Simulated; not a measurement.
**GaP (F-43m): Ga_i (4-fold void), q = +2**

Wanted: the geometry of Ga_i (4-fold void) at charge +2 in GaP (F-43m), and the states that it brings. We take a cell of 54 host atoms with 1 Ga put in.

Program: an electronic-structure code. Level of theory: plane-wave PAW DFT, r2SCAN and HSE06; relaxation and single points of a defect supercell at fixed charge in a uniform background. Results are calculated unless marked as measured.

## Step 1: The starting structure

The cell holds 55 atoms: 28 Ga and 27 P. Its edges and angles: a = 11.565 Å, b = 11.565 Å, c = 11.565 Å, α = 60.0°, β = 60.0°, γ = 60.0°. It derives from GaP (space group F-43m). Nearest the centre at fractional (0.750, 0.083, 0.750): Ga55 at 0.00 Å, Ga41 at 2.36 Å, Ga47 at 2.36 Å, Ga5 at 2.36 Å, Ga37 at 2.36 Å, P52 at 2.73 Å, P36 at 2.73 Å, P24 at 2.73 Å. The cell carries charge +2.

Structure file:

```xyz
55
Lattice="0.0000 8.1774 8.1774 8.1774 0.0000 8.1774 8.1774 8.1774 0.0000" Properties=species:S:1:pos:R:3 pbc="T T T"
Ga    0.0000    0.0000    0.0000
P     4.0887    4.0887    4.0887
Ga    2.7258    2.7258    0.0000
P     6.8145    6.8145    4.0887
Ga    5.4517    5.4517    0.0000
P     9.5404    9.5404    4.0887
Ga    2.7258    0.0000    2.7258
P     6.8145    4.0887    6.8145
Ga    5.4516    2.7258    2.7258
P     9.5403    6.8145    6.8145
Ga    8.1774    5.4517    2.7258
P    12.2662    9.5404    6.8145
Ga    5.4517    0.0000    5.4517
P     9.5404    4.0887    9.5404
Ga    8.1774    2.7258    5.4517
P    12.2662    6.8145    9.5404
Ga   10.9033    5.4517    5.4517
P    14.9920    9.5404    9.5404
Ga    0.0000    2.7258    2.7258
P     4.0887    6.8145    6.8145
Ga    2.7258    5.4516    2.7258
P     6.8145    9.5403    6.8145
Ga    5.4517    8.1774    2.7258
P     9.5404   12.2662    6.8145
Ga    2.7258    2.7258    5.4516
P     6.8145    6.8145    9.5403
Ga    5.4516    5.4516    5.4516
P     9.5403    9.5403    9.5403
Ga    8.1774    8.1774    5.4516
P    12.2662   12.2662    9.5403
Ga    5.4517    2.7258    8.1774
P     9.5404    6.8145   12.2662
Ga    8.1774    5.4516    8.1774
P    12.2662    9.5403   12.2662
Ga   10.9033    8.1774    8.1774
P    14.9920   12.2662   12.2662
Ga    0.0000    5.4517    5.4517
P     4.0887    9.5404    9.5404
Ga    2.7258    8.1774    5.4517
P     6.8145   12.2662    9.5404
Ga    5.4517   10.9033    5.4517
P     9.5404   14.9920    9.5404
Ga    2.7258    5.4517    8.1774
P     6.8145    9.5404   12.2662
Ga    5.4516    8.1774    8.1774
P     9.5403   12.2662   12.2662
Ga    8.1774   10.9033    8.1774
P    12.2662   14.9920   12.2662
Ga    5.4517    5.4517   10.9033
P     9.5404    9.5404   14.9920
Ga    8.1774    8.1774   10.9033
P    12.2662   12.2662   14.9920
Ga   10.9033   10.9033   10.9033
P    14.9920   14.9920   14.9920
Ga    6.8145   12.2662    6.8145
```

Screening for the image-charge correction: ε∞ = 10.68, ε0 = 12.72, computed on the host (DFPT, PBEsol).

The cell's shortest repeat is 11.6 Å.

The run is spin-polarised, with the moment locked to 1 μB.

## Step 2: Relaxing the atoms, r2SCAN

Random displacements of about 0.05 Å break the site symmetry at the start, so that the relaxation can reach a distorted minimum if there is one. Forces are taken on a 2×2×2 shifted mesh. The cell holds 2 electrons fewer than the neutral one, with a uniform background that keeps it neutral on the whole. The electron count is odd, so at least one spin is unpaired; this run locks the moment at 1 μB.

Contents of qp2_M1.relax/input.yaml:

```yaml
crystal:
  lattice:
    - [0.0, 2.7258125, 2.7258125]
    - [2.7258125, 0.0, 2.7258125]
    - [2.7258125, 2.7258125, 0.0]
  atoms:
    - { symbol: Ga, position: [0.0, 0.0, 0.0] }
    - { symbol: P, position: [0.75, 0.75, 0.75] }
  supercell: [3, 3, 3]
  defects: [{ interstitial: { symbol: Ga, position: [0.75, 0.083333, 0.75] } }]
total_charge: 2
basis:
  ecutwfc: 500
  xc_grid: 2
hamiltonian:
  xc: r2scan
  pseudopotentials: { kind: paw, paw: { folder: soft_1 } }
kpoints:
  mp_grid: { grid: [2, 2, 2], shift: [0.5, 0.5, 0.5] }
magnetization:
  spin_polarized: true
  initial_magnetization: 1
  spin_locking: { lock_magnetization: hard }
scf:
  occupations: { method: fixed }
  max_iter: 80
output:
  forces: true
  charged_corrections:
    epsilon: 10.68
    static_epsilon: 12.72
    defect_position: [0.75, 0.083333, 0.75]
relax:
  f_tol: 0.02
  max_steps: 60
  random_displacement: { amplitude: 0.05, seed: 8985 }
checkpoint:
  write: "../qp2_M1.relax.run"
  compress: false
  write_wavefunctions: true
  write_every: 100000
```

Started as:

```sh
> dft run input.yaml --threads 32 --pin off --max-ram 84787MiB --backend cuda --events-out ev --progress --plain --runs-dir out --max-vram 78GiB
```

Numbers of over 12 decimals in the logs are rounded to 6 here.

The program printed:

```text
[... repeated set-up lines and file paths are left out, and long positions are rounded to six places ...]
Warning: This run holds its total moment fixed (magnetization.spin_locking.lock_magnetization: hard) and mixes its density by anderson or broyden (scf.mixing.algorithm, typed or taken by auto). [...]
Engine: dft, aarch64-unknown-linux-gnu
Pseudopotentials: kind: paw
Pseudopotential: Ga, paw, valence charge 13, recommended cutoff 500 eV (meta_gga), soft_1/Ga.paw
Pseudopotential: P, paw, valence charge 5, recommended cutoff 500 eV (meta_gga), soft_1/P.paw
Functional definition: r2SCAN
  parameter k0 = 0.174
  parameter k1 = 0.065
  parameter a1 = 4.9479
  exchange = r2scan_x(k0 = k0, k1 = k1, a1 = a1)
  correlation = r2scan_c
[...]
Crystal: 55 atoms, lattice volume = 1093.658 Å³
Basis set: ecut = 500 eV, 27725 PW (Γ), exchange–correlation on 180×180×180 points (8 copies of the dense FFT grid, shifted against one another)
Bands: 304, of which v1, the nominal top of the filled ones, is band 249 counted from 1 (248 counted from 0)
Symmetry: 1 space group operations
k-points: 4 of 8 (time reversal used)
Non-local potential: Ga, projectors of the file, l = 0: 2, l = 1: 2, l = 2: 3, l = 3: 1
Non-local potential: P, projectors of the file, l = 0: 2, l = 1: 2, l = 2: 1
PAW form: soft (Blöchl's): semilocal exchange-correlation on the pseudo side does not see the compensation charge
PAW frozen core: Ga, regenerated for the run's functional (the file was generated under x = pbe(κ = 0.804, μ = 0.219515), c = pbe(β = 0.066725))
PAW frozen core: P, regenerated for the run's functional (the file was generated under x = pbe(κ = 0.804, μ = 0.219515), c = pbe(β = 0.066725))
PAW one-centre angular grid: Ga, 590 points (default); XC on 160 Gauss nodes
PAW one-centre angular grid: P, 302 points (default); XC on 160 Gauss nodes
Initial density: superposition of atomic densities (chi_scale 0.1, normalization cell)
Starting moments: Σ|m| = 1 μB on 55 of 55 sites
Initial wavefunctions: pseudopotential atomic-orbital guess
[...]
Functional: x = r2scan, c = r2scan; τ floored in thin density (d = 2e-4 eV/Å³)
SCF iter   1: F=—  HF=-126664.976533 eV  |Δ(HF+E_count)|=         —  Δρ=2.85e-2 (↑2.71e-2 ↓2.85e-2)  dr2=2.26e1  dr2_τ=1.19e-1  dr2_m=3.64e-2  M=1.000 μB ∫|m|=1.042 μB  Hψ=7336
preconditioner: auto → Resta (q_TF=auto, 2.392 Å⁻¹)  ε∞=3.9  [insulator: Δε(μ)=0.014 eV  Ē_g=14.676 eV  n_scr=258 (ndim 8)  ℏωp=25.0 eV  f_vac=0.000  ε∞_Penn≈3.9]
spin=Collinear: Resta preconditioning applied to the charge; magnetization (m = ρ↑ − ρ↓) channel mixes plain (no charge-response kernel on spin).
SCF iter   2: F=—  HF=-126663.600038 eV  |Δ(HF+E_count)|=    1.38e0  Δρ=2.03e-2 (↑2.03e-2 ↓2.00e-2)  dr2=1.18e1  dr2_τ=1.50e-2  dr2_m=9.24e-4  M=1.000 μB ∫|m|=1.145 μB  Hψ=2677  κ⁻¹=1.0e0(r=1)
[...]
SCF iter  11: F=-126663.344216 eV  HF=-126663.344211 eV  |Δ(HF+E_count)|=   1.98e-5  Δρ=1.52e-5 (↑1.45e-5 ↓1.52e-5)  dr2=3.36e-6  dr2_τ=2.28e-8  dr2_m=2.44e-8  M=1.000 μB ∫|m|=1.131 μB  Hψ=6441
SCF 1 converged in 11 iterations: F = -126663.344216 eV  dr2 = 3.36e-6
  greatest PAW one-centre occupation: 0.994 electrons in one spin orbital (limit 2), on the Ga atom at site 54 (counted from 0), in its partial waves of l = 2
relax step   1: F+E_penalty+E_count = -126663.34421642 eV  Δ(F+E_penalty+E_count) = +0.000e0 eV  max|allowed force component| = 2.419e0 eV/Å  Δτ_max = 0.0000 Å  (11 SCF iters, dr2 threshold 1.00e-5 eV, accepted)
[... the SCF cycles and remarks between the steps are left out from here to the last step ...]
relax step   2: F+E_penalty+E_count = -126665.22229885 eV  Δ(F+E_penalty+E_count) = -1.878e0 eV  max|allowed force component| = 9.922e-1 eV/Å  Δτ_max = 0.1458 Å  (8 SCF iters, dr2 threshold 1.00e-4 eV, accepted)
relax step   3: F+E_penalty+E_count = -126665.48881454 eV  Δ(F+E_penalty+E_count) = -2.665e-1 eV  max|allowed force component| = 6.858e-2 eV/Å  Δτ_max = 0.1110 Å  (7 SCF iters, dr2 threshold 6.15e-5 eV, accepted)
[...]
SCF 4 converged in 9 iterations: F = -126665.491202 eV  dr2 = 2.21e-8
relax step   4: F+E_penalty+E_count = -126665.49120159 eV  Δ(F+E_penalty+E_count) = -2.387e-3 eV  max|allowed force component| = 8.046e-3 eV/Å  Δτ_max = 0.0091 Å  (9 SCF iters, accepted)
[...]
SCF iter   2: F=-126665.491202 eV  HF=-126665.491202 eV  |Δ(HF+E_count)|=   1.53e-8  Δρ=5.52e-7 (↑5.52e-7 ↓5.50e-7)  dr2=1.37e-8  dr2_τ=3.97e-11  dr2_m=2.37e-12  M=1.000 μB ∫|m|=1.172 μB  Hψ=4456
SCF 5 converged in 2 iterations: F = -126665.491202 eV  dr2 = 1.37e-8
[...]
NSCF: frozen V_eff on 4 k-points
the band table was solved once a step of the walk had ended and its energy, with any forces and stress, was formed, with the checks that follow a solve (8638 applications of the Hamiltonian). They found nothing against the state; [...]
SCF converged after 2 iterations
Stability not checked: this state was not tested for a lower state beside it, because the mixer in use, unlike msr1, does not test its closes by its own steps (another_mixer; see scf.mixing.algorithm and scf.lower_state_search)
Magnetization: 1.0000 μB (249.0000 up, 248.0000 down)
Absolute magnetization: 1.1036 μB (∫|ρ↑−ρ↓|, with the PAW one-centre terms)
Spin contamination: 0.0018 ħ² per cell (⟨S²⟩ above its minimum at these occupations)
Per-site moments (μB) at R_I (Å): [(0.00289247, 0.967363), (0.00259265, 0.966302), (0.00298935, 0.967235), [... 6 left out ...]
Free energy (F): -126665.491202 eV
Harris-Foulkes:  -126665.491202 eV  (|F-HF|=1.65e-8)
Internal energy: -126665.491202 eV  (E = F + TS)
E sigma→0 (E₀):  -126665.491202 eV
Fermi energy:    7.208149 (↑ 7.276419, ↓ 6.956757) eV
--- Per-component energies (eV) ---
  E_band       = -1818.242841
  E_kinetic    = 4955.686821
  E_local      = -46922.642714  (includes V_loc(G=0)·N_el)
  E_nonlocal   = -1691.758468
  E_hartree    = 28537.267312
  E_xc         = -3436.211832
  E_vxc        = -3360.037750  (∫ρ·V_xc dr)
  E_paw        = -71472.234640  (= ΣΔE_a)
  E_vpaw       = -12035.209692  (= ΣTr[D̂ρ^β])
  E_aug_tail   = 0.000880  (compensation charges beyond the density's cutoff)
  E_vtau       = 161.183546  (kinetic-family band-sum trace: ∫τ·v_τ [+ j·A + Jᵃ·Aᵃ] dr)
  E_ewald      = -36614.859991
  E_core_change = -20.738570  (= ΣΔE_core)
  E_smearing   = -0.000000  (= −TS)
  E_closure    = -0.000000  (closes the sum)
  E_deformation_potential = 27.474021  (in the stress; not in F)
  Σ components = -126665.491202   (vs F -126665.491202, Δ=0.00e0)
--- Forces (eV/Å), atoms counted from 1 ---
  atom   1  Ga     0.00136242     0.00570013     0.00172352
  atom   2  P     -0.00196386     0.00199786    -0.00378043
  [... 2 atoms left out ...]
  atom   5  Ga     0.00063293     0.00286598    -0.00313768
  [... 1 atom left out ...]
  [... 49 more lines of this table ...]
  max |Σ_I F_I| component: 8.33e-4 eV/Å
--- Charged-cell corrections in eV (Makov–Payne, q = +2.000 e, ε = 12.720) ---
  F (periodic)     = -126665.491202  (uncorrected; the corrections below are reported, never added to it)
  E_corr1          = +0.634708  (monopole, q²α_M/2εL)
  F Makov-Payne    = -126664.856494  (F + E_corr1; no measured alignment; for a localised charge, not one spread in a band: unchecked)
  no potential alignment in this run, which stands beside a crystal: run the host's input off dft write-host-input, and read the two finished runs by dft place-levels (neither reads a slab, a wire or a sheet, whose cell leaves a vacuum)
--- Band table (eV; the first three rows and the last of 8) ---
  k-point 0 ↑: bands = ["-8.7695", "-8.7683", "-8.7653", "-8.7584", "-8.7577", "-8.3460", "-8.2629", "-8.2613", "-8.2597", "-8.2278", [... rest cut ...]
  k-point 1 ↑: bands = ["-8.7695", "-8.7684", "-8.7654", "-8.7584", "-8.7577", "-8.3454", "-8.2623", "-8.2601", "-8.2588", "-8.2282", [... rest cut ...]
--- Relaxed structure (4 steps of the walk, 4 accepted, 0 SCFs on fresh bases) ---
  F+E_penalty+E_count = -126665.49120159 eV   max|allowed force component| = 8.046e-3 eV/Å
  atoms:
    - { symbol: Ga, position: [0.001322, 0.001922, 0.001281] }
    - { symbol: P, position: [0.250549, 0.250703, 0.250442] }
    [... 2 atoms left out ...]
    - { symbol: Ga, position: [0.019958, -0.006477, 0.660664] }
    [... 1 atom left out ...]
  [... 49 more lines of this table ...]
```

The job ended after 15 s (1 × NVIDIA GB200 with 32 threads of Arm Neoverse V2, shared host; peak memory 5.1 GiB).

Relaxation path:

| step | energy less that of the first step (eV) | largest force component (eV/Å) |
| --- | --- | --- |
| 1 | 0.0000 | 2.4188 |
| 2 | -1.8781 | 0.9922 |
| 3 | -2.1446 | 0.0686 |
| 4 | -2.1470 | 0.0080 |

The atoms that moved most (Å, from the sites as typed, ahead of the random displacement, the mean shift of all atoms taken out):

| atom | dx | dy | dz | length |
| --- | --- | --- | --- | --- |
| Ga47 | 0.116 | -0.112 | 0.118 | 0.199 |
| Ga41 | -0.117 | -0.113 | -0.115 | 0.199 |
| Ga37 | 0.108 | 0.115 | -0.109 | 0.191 |
| Ga5 | -0.106 | 0.107 | 0.106 | 0.184 |
| P34 | -0.065 | -0.067 | -0.067 | 0.115 |
| P28 | 0.066 | -0.067 | 0.064 | 0.114 |
| P32 | 0.062 | 0.060 | -0.063 | 0.107 |
| P16 | -0.060 | 0.058 | 0.059 | 0.102 |

The largest force component ends at 0.0080 eV/Å, within the tolerance of 0.02 eV/Å. The energy fell by 2.15 eV, counted from the randomly displaced start.

Neighbours of Ga55 at the end:

| atom | distance (Å) |
| --- | --- |
| Ga47 | 2.550 |
| Ga41 | 2.554 |
| Ga37 | 2.555 |
| Ga5 | 2.557 |
| P22 | 2.728 |
| P24 | 2.736 |
| P36 | 2.739 |
| P40 | 2.747 |
| P52 | 2.750 |
| P54 | 2.758 |

## Step 3: Single point

This run also reports how far each state near the gap is spread, and the spin density at the nuclei.

Contents of qp2_M1.semi/input.yaml:

```yaml
crystal:
  checkpoint: "../qp2_M1.relax.run"
  host: checkpoint
total_charge: 2
basis:
  ecutwfc: 500
  xc_grid: 2
hamiltonian:
  xc: r2scan
  pseudopotentials: { kind: paw, paw: { folder: soft_1 } }
kpoints:
  mp_grid: { grid: [2, 2, 2], shift: [0.5, 0.5, 0.5] }
magnetization:
  spin_polarized: true
  initial_magnetization: 1
  spin_locking: { lock_magnetization: hard }
scf:
  occupations: { method: fixed }
  max_iter: 80
output:
  forces: true
  charged_corrections:
    epsilon: 10.68
    static_epsilon: 12.72
    defect_position: [0.75, 0.083333, 0.75]
  eigenvalues: true
  eigenstates: { localisation: true }
  efg: {}
checkpoint:
  read: "../qp2_M1.relax.run"
  write: "../qp2_M1.semi.run"
  compress: false
  write_wavefunctions: false
  write_every: 100000
```

The program printed:

```text
[...]
crystal.checkpoint: the structure is that of <dir>, a `relax` run, at its step 4: its result, under r2scan at a charge of 2 e; 55 atoms read, 0 with a starting moment; crystal.structure_sha256 for this input is
[...]
device memory: the entry about to start is reckoned to put 25.2 GiB on a device that reports 182.5 GiB free (of which the cap on the GPU budget leaves the run 78.0 GiB)
GPU FFT provider: cuFFT
GPU libraries: cuBLAS 13.8.1, cuFFT 12.4.0, cuSOLVER 12.3.2
GPU matrix products: emulated (plane waves: as basis.precision tells), large ones in fixed point in workspaces of 1.00 GiB
Crystal: 55 atoms, lattice volume = 1093.658 Å³
Basis set: ecut = 500 eV, 27725 PW (Γ), exchange–correlation on 180×180×180 points (8 copies of the dense FFT grid, shifted against one another)
Bands: 304, of which v1, the nominal top of the filled ones, is band 249 counted from 1 (248 counted from 0)
Symmetry: 1 space group operations
[...]
k-points: 4 of 8 (time reversal used)
[...]
Stability of the state it starts from, as read at its close in the collinear treatment: not read, because the mixer in use, unlike msr1, does not test its closes by its own steps (another_mixer); its run was given moments
Starting moments: Σ|m| = 1 μB on 55 of 55 sites; this step starts from the density that it was given
[...]
GPU buffer pool allocated for 729000 grid points (all kernels)
GPU transforms: local potential and band sums: pruned to the plane-wave sphere, on 90×90×90
[...]
SCF iter   1: F=—  HF=-126665.491202 eV  |Δ(HF+E_count)|=         —  Δρ=5.52e-7 (↑5.52e-7 ↓5.50e-7)  dr2=1.37e-8  dr2_τ=3.97e-11  dr2_m=2.83e-12  M=1.000 μB ∫|m|=1.172 μB  Hψ=6006
[...]
SCF iter   2: F=-126665.491202 eV  HF=-126665.491202 eV  |Δ(HF+E_count)|=   8.19e-9  Δρ=4.40e-7 (↑4.39e-7 ↓4.40e-7)  dr2=8.68e-9  dr2_τ=2.42e-11  dr2_m=2.02e-13  M=1.000 μB ∫|m|=1.172 μB  Hψ=4452
SCF 1 converged in 2 iterations: F = -126665.491202 eV  dr2 = 8.68e-9
[...]
this state was not tested for a lower state beside it, because the mixer in use, unlike msr1, does not test its closes by its own steps (another_mixer; see scf.mixing.algorithm and scf.lower_state_search)
SCF converged after 2 iterations
Magnetization: 1.0000 μB (249.0000 up, 248.0000 down)
Absolute magnetization: 1.1036 μB (∫|ρ↑−ρ↓|, with the PAW one-centre terms)
[...]
Per-site moments (μB) at R_I (Å): [(0.00289249, 0.967363), (0.00259264, 0.966302), (0.00298938, 0.967235), [... 6 left out ...]
Free energy (F): -126665.491202 eV
[...]
Internal energy: -126665.491202 eV  (E = F + TS)
E sigma→0 (E₀):  -126665.491202 eV
Fermi energy:    7.208150 (↑ 7.276420, ↓ 6.956757) eV
[...]
--- Forces (eV/Å), atoms counted from 1 ---
  atom   1  Ga     0.00136248     0.00569844     0.00172194
  atom   2  P     -0.00196397     0.00199924    -0.00377905
  [... 2 atoms left out ...]
  atom   5  Ga     0.00062755     0.00287518    -0.00314019
  [... 1 atom left out ...]
  [... 49 more lines of this table ...]
  max |Σ_I F_I| component: 8.27e-4 eV/Å
--- PAW observables at the nuclei: V_zz in 10²¹ V/m², potentials from the cell's mean, atoms counted from 1 ---
  [...]
--- Charged-cell corrections in eV (Makov–Payne, q = +2.000 e, ε = 10.680 of the electrons, 12.720 with the ions) ---
[...]
E_corr1          = +0.755944  (monopole, q²α_M/2εL)
  F Makov-Payne    = n/a  (the rows are of the electrons' constant alone; dft place-levels tells what screens the charge)
[...]
--- Band table (eV; the first three rows and the last of 8) ---
[...]
```

Elapsed: 6.9 s, on 1 × NVIDIA GB200 with 32 threads; peak memory 3.4 GiB.

From eigenstates.tsv, first k-point; energies on the run's zero. The participation number counts the atoms that a state is spread over, of 55; bands count from 0.

| spin | band | energy (eV) | occupation | participation | largest share on | share |
| --- | --- | --- | --- | --- | --- | --- |
| down | 242 | 6.169 | 1.00 | 39.4 | P50 | 0.04 |
| down | 243 | 6.171 | 1.00 | 43.8 | P8 | 0.05 |
| down | 244 | 6.386 | 1.00 | 45.2 | P26 | 0.03 |
| down | 245 | 6.386 | 1.00 | 45.2 | P14 | 0.03 |
| down | 246 | 6.956 | 1.00 | 42.0 | P8 | 0.04 |
| down | 247 | 6.957 | 1.00 | 42.0 | P8 | 0.04 |
| down | 248 | 7.140 | 0.00 | 12.9 | Ga55 | 0.24 |
| down | 249 | 8.984 | 0.00 | 35.0 | Ga55 | 0.07 |
| down | 250 | 9.191 | 0.00 | 50.7 | Ga47 | 0.03 |
| down | 251 | 9.192 | 0.00 | 50.5 | Ga47 | 0.03 |
| down | 252 | 9.264 | 0.00 | 43.1 | Ga41 | 0.05 |
| up | 243 | 6.156 | 1.00 | 39.1 | P18 | 0.04 |
| up | 244 | 6.370 | 1.00 | 44.8 | P26 | 0.03 |
| up | 245 | 6.370 | 1.00 | 44.8 | P14 | 0.04 |
| up | 246 | 6.865 | 1.00 | 14.2 | Ga55 | 0.22 |
| up | 247 | 6.940 | 1.00 | 41.5 | P8 | 0.04 |
| up | 248 | 6.941 | 1.00 | 41.6 | P8 | 0.04 |
| up | 249 | 8.918 | 0.00 | 30.9 | Ga55 | 0.09 |
| up | 250 | 9.169 | 0.00 | 50.3 | Ga47 | 0.03 |
| up | 251 | 9.170 | 0.00 | 50.2 | Ga47 | 0.04 |
| up | 252 | 9.220 | 0.00 | 39.4 | Ga41 | 0.05 |
| up | 253 | 9.354 | 0.00 | 33.3 | Ga55 | 0.07 |

The largest moments in the atoms' spheres: Ga55 0.21, P22 0.03, P24 0.03, P36 0.03, P40 0.03, P52 0.03 μB.

Contact couplings A = (2/3) μ0 ge μB gN μN ρs / (2S h), for each element's most abundant magnetic isotope:

| atom | isotope | distance from the centre (Å) | contact spin density (e/Å³) | A (MHz) |
| --- | --- | --- | --- | --- |
| Ga55 | 69Ga | 0.01 | 32.7 | 5212.0 |
| Ga47 | 69Ga | 2.56 | 1.23 | 195.6 |
| Ga37 | 69Ga | 2.56 | 1.20 | 192.0 |
| Ga5 | 69Ga | 2.55 | 1.18 | 188.6 |
| Ga41 | 69Ga | 2.55 | 1.02 | 162.4 |
| P16 | 31P | 4.83 | 0.286 | 76.7 |
| P32 | 31P | 4.83 | 0.280 | 75.3 |
| P28 | 31P | 4.84 | 0.276 | 74.0 |
| P34 | 31P | 4.83 | 0.256 | 68.6 |
| P52 | 31P | 2.74 | 0.243 | 65.2 |

[end of part 1 of 2]

[Logs are printed without paths, hosts, clocks, repeated set-up lines and the standing remarks that a program may print on its own settings, such as how far it seeks lower states.]

[Hosts, paths, dates, database ids (printed as entryN), source tags and the programs' standing remarks are cut or masked in the printed files.]

[A defect's name tells the site on which it was built; relaxed atoms can leave that site.]

[For some hosts the program warned that the k-mesh of the response run may be too coarse for force constants and the static dielectric constant; such warnings are not shown here.]
